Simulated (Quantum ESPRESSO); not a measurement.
## BN (F-43m): modes at Γ and the response to a field

Aim: the zone-centre modes of BN (F-43m).

Program: Quantum ESPRESSO 7.5. Level of theory: DFT LDA, scalar-relativistic, plane waves, PseudoDojo norm-conserving pseudopotentials. Results are calculated unless marked as measured.

This is a report of a sequence of runs, with most program output left out.

**1. Starting point**

The structure is cubic, space group F-43m (No. 216). The conventional cell has a = 3.626 Å, b = 3.626 Å, c = 3.626 Å, α = 90.00°, β = 90.00°, γ = 90.00°. Nearest to B lie 4 N at 1.57 Å. Nearest to N lie 4 B at 1.57 Å. Farther neighbours and most contacts between anions are not listed.

Coordinates:

```cif
data_structure
_symmetry_space_group_name_H-M 'P 1'
_symmetry_Int_Tables_number 1
_cell_length_a 2.5640
_cell_length_b 2.5640
_cell_length_c 2.5640
_cell_angle_alpha 60.000
_cell_angle_beta 60.000
_cell_angle_gamma 60.000
_cell_volume 11.92
loop_
_atom_site_label
_atom_site_type_symbol
_atom_site_fract_x
_atom_site_fract_y
_atom_site_fract_z
_atom_site_occupancy
B1 B 0.00000 0.00000 0.00000 1
N2 N 0.75000 0.75000 0.75000 1
```

**2. A probe with smearing**

A cheap run with smearing and empty bands tells whether the crystal has a gap, which decides between fixed occupations and smearing later on.

Input file probe.in:

```
 &control
    calculation='scf',
    prefix='x',
    outdir='./tmp',
    pseudo_dir='./pseudo',
    tprnfor=.true.,
    tstress=.true.,
    verbosity='high',
 /
 &system
    ibrav=2,
    celldm(1)=6.85215071,
    nat=2,
    ntyp=2,
    ecutwfc=92.0,
    occupations='smearing',
    smearing='gaussian',
    degauss=0.01,
 /
 &electrons
    conv_thr=1.0d-07,
    mixing_beta=0.7,
    electron_maxstep=100,
 /
ATOMIC_SPECIES
 B      10.8100  B.upf
 N      14.0070  N.upf
ATOMIC_POSITIONS crystal
 B      0.000000000   0.000000000   0.000000000
 N      0.750000000   0.750000000   0.750000000
K_POINTS automatic
 8 8 8 0 0 0
```

On the command line:

```bash
$ OMP_NUM_THREADS=1 mpirun -n 4 pw.x -nk 4 -in probe.in > probe.out
```

Wall time 1.4 s (4 MPI ranks of Arm Neoverse V2, shared host); 5.2 s of CPU time.

Numbers from this step:

* volume per atom: 5.959 Å³
* pressure: -13.91 GPa
* gap on the k-mesh: 4.406 eV

A gap of 4.4 eV opens on this mesh, so the crystal is taken as an insulator; the start stands at -14 GPa.

**3. Relaxing the cell and atoms**

The relaxation runs at a cutoff a fifth above that of the response, since stress converges more slowly with the basis than frequencies do. Forces and stress are brought to rest with tight thresholds.

Input file relax.in:

```
 &control
    calculation='vc-relax',
    prefix='x',
    outdir='./tmp',
    pseudo_dir='./pseudo',
    tprnfor=.true.,
    tstress=.true.,
    forc_conv_thr=2.0d-05,
    etot_conv_thr=1.0d-07,
    nstep=40,
 /
 &system
    ibrav=2,
    celldm(1)=6.85215071,
    nat=2,
    ntyp=2,
    ecutwfc=110,
    occupations='fixed',
    nbnd=6,
 /
 &electrons
    conv_thr=1.0d-11,
    mixing_beta=0.7,
    electron_maxstep=100,
 /
 &ions
 /
 &cell
    press_conv_thr=0.2,
 /
ATOMIC_SPECIES
 B      10.8100  B.upf
 N      14.0070  N.upf
ATOMIC_POSITIONS crystal
 B      0.000000000   0.000000000   0.000000000
 N      0.750000000   0.750000000   0.750000000
K_POINTS automatic
 10 10 10 0 0 0
```

On the command line:

```bash
$ OMP_NUM_THREADS=1 mpirun -n 4 pw.x -nk 4 -in relax.in > relax.out
```

It took 10 s on 4 MPI ranks.

The run stopped without converging: the BFGS search stopped short of its thresholds.

Forces and stress had fallen to the noise beside the minimum, so the last cell was taken on.

Over 6 steps the volume went from 5.959 to 5.742 Å³ an atom and the energy fell by 9.67 meV an atom.

**4. Ground state**

The response is built on this ground state, so it is converged far tighter than an energy would need. With a gap, occupations are fixed, which also allows the response to an electric field.

Input file scf.in:

```
 &control
    calculation='scf',
    prefix='x',
    outdir='./tmp',
    pseudo_dir='./pseudo',
    tprnfor=.true.,
    tstress=.true.,
 /
 &system
    ibrav=2,
    celldm(1)=6.76779331,
    nat=2,
    ntyp=2,
    ecutwfc=92.0,
    occupations='fixed',
    nbnd=6,
 /
 &electrons
    conv_thr=1.0d-12,
    mixing_beta=0.7,
    electron_maxstep=100,
 /
ATOMIC_SPECIES
 B      10.8100  B.upf
 N      14.0070  N.upf
ATOMIC_POSITIONS crystal
 B      0.000000000   0.000000000   0.000000000
 N      0.750000000   0.750000000   0.750000000
K_POINTS automatic
 12 12 12 0 0 0
```

On the command line:

```bash
$ OMP_NUM_THREADS=1 mpirun -n 4 pw.x -nk 4 -in scf.in > scf.out
```

Run time: 3.1 s. Hardware: 4 MPI ranks; 12 s of CPU time.

Numbers from this step:

```yaml
volume_per_atom: 5.742 Å³
pressure: 0.02800 GPa
gap_on_the_k_mesh: 4.457 eV
```

The cell stands at 0.028 GPa, close enough for phonons.

**5. Zone-centre response**

At q = 0 one unit cell holds all displacements; symmetry groups them into irreducible representations that are solved one by one. The response to a field gives ε∞ and the Born charges, which polar modes need.

Input file ph.in:

```
phonons
 &inputph
    prefix='x',
    outdir='./tmp',
    fildyn='g.dyn',
    tr2_ph=1.0d-18,
    epsil=.true.,
 /
0.000000000000 0.000000000000 0.000000000000
```

On the command line:

```bash
$ OMP_NUM_THREADS=1 mpirun -n 4 ph.x -nk 4 -in ph.in > ph.out
```

Run time: 25 s. Hardware: 4 MPI ranks.

Read from the output:

| Item | Value |
| --- | --- |
| miss of the charge sum rule | 3.00e-5 e |
| largest acoustic frequency at the zone centre before the sum rule | -2.32 cm⁻¹ |
| highest optical zone-centre mode (no LO-TO term) | 1069 cm⁻¹ |
| lowest optical zone-centre mode | 1069 cm⁻¹ |
| mean high-frequency dielectric constant | 4.507 |
| largest Born charge in size (third of the trace) | 1.878 e |

Born charge (rows field, columns displacement), before the sum rule (e), principal values of the symmetric part by kind of site:

```csv
atom,atoms with these values,low,middle,high,mean
B1,1,1.88,1.88,1.88,1.88
N2,1,-1.88,-1.88,-1.88,-1.88
```

In full for N2:

```
-1.88  0.00  0.00
 0.00 -1.88  0.00
 0.00  0.00 -1.88
```

High-frequency dielectric tensor:

```
4.51 0.00 0.00
0.00 4.51 0.00
0.00 0.00 4.51
```

The acoustic modes at Γ come out as far as 2.3 cm⁻¹ from zero, where they should vanish, a small numerical error; the Born charges miss their sum rule by 3.0e-5 e, which is good.

**6. Modes with the sum rule**

A rigid shift of the crystal must cost nothing, but grids and finite bases break this; the acoustic sum rule is imposed before the matrix is diagonalised again. With Born charges the intensities follow, and the static dielectric tensor.

Input file dynmat.in:

```
 &input
    fildyn='g.dyn',
    asr='simple',
    fileig='dynmat.eig',
    lperm=.true.,
 /
```

On the command line:

```bash
$ dynmat.x -in dynmat.in > dynmat.out
```

Wall time 0.47 s (1 thread).

Read from the output:

- mean static dielectric constant: 6.677

Unit eigenvectors of the mass-weighted matrix after the sum rule; no LO-TO term. Modes at Γ, with each element's share of the kinetic energy:

```csv
mode,frequency (cm⁻¹),symmetry,B %,N %
1,0.0,acoustic,44,56
2,0.0,acoustic,44,56
3,0.0,acoustic,44,56
4,1068.6,T2,56,44
5,1068.6,T2,56,44
6,1068.6,T2,56,44
```

Displacements in mode 5 (1068.6 cm⁻¹), the largest set to 1:
```
B1   0.00  0.00  1.00
N2   0.00  0.00 -0.77
```

Degenerate modes summed, no LO-TO term. Lines of the infrared spectrum (strongest = 100):

```csv
position (cm⁻¹),lines merged,label,"IR intensity, relative"
1069,3,T2,100
```

Static dielectric tensor (ions relaxed, fixed cell):

```
6.68 0.00 0.00
0.00 6.68 0.00
0.00 0.00 6.68
```

The rule moves no optical mode by more than 0.1 cm⁻¹.

**7. Modes along a direction of q (1 0 0)**

A longitudinal polar mode sets up a macroscopic field that stiffens it; the term hangs on the direction from which q goes to zero.

Input file dynmat.in:

```
 &input
    fildyn='g.dyn',
    asr='simple',
    fileig='dynmat.eig',
    q(1)=1.0,
    q(2)=0.0,
    q(3)=0.0,
 /
```

On the command line:

```bash
$ dynmat.x -in dynmat.in > dynmat.out
```

Wall time 0.46 s (1 thread).

Read from the output:

```
highest mode moved by the LO-TO term : 1301 cm⁻¹
```

Zone-centre frequencies as printed; negative means imaginary. Modes:

```csv
mode,frequency (cm⁻¹)
1,0
2,0
3,0
4,1069
5,1069
6,1301
```

The field moves one mode, from 1069 to 1301 cm⁻¹; the others stay.

**8. What came out**

```yaml
volume_per_atom: 5.74 Å³
gap_on_the_k_mesh: 4.46 eV
highest_optical_zone_centre_mode_no_lo_to_term: 1069 cm⁻¹
highest_mode_moved_by_the_lo_to_term: 1301 cm⁻¹
mean_high_frequency_dielectric_constant: 4.51
largest_born_charge_in_size_third_of_the_trace: 1.88 e
mean_static_dielectric_constant: 6.68
imaginary_optical_modes_at_the_zone_centre_no_q_mesh_in_this_session: none
```

What this shows: At the LDA level the optical modes of BN (F-43m) at the zone centre (no LO-TO term) lie at 1069 cm⁻¹. Along the directions run, the highest mode that the macroscopic field moves lies at 1301 cm⁻¹. Lattice motion raises the mean dielectric constant from 4.507 to 6.677. The Lyddane-Sachs-Teller relation holds: (ωLO/ωTO)² is 1.48 and ε₀/ε∞ is 1.48. These are harmonic frequencies at zero temperature: anharmonic shifts and linewidths and thermal expansion are left out. The structure comes from a database and need not be the phase that is stable at ambient conditions.

[Host names and launcher messages were left out of these logs when they were recorded.]

[Logs are printed without paths, hosts, clocks, repeated set-up lines and the standing remarks that a program may print on its own settings, such as how far it seeks lower states.]

[Hosts, paths, dates, database ids (printed as entryN), source tags and the programs' standing remarks are cut or masked in the printed files.]
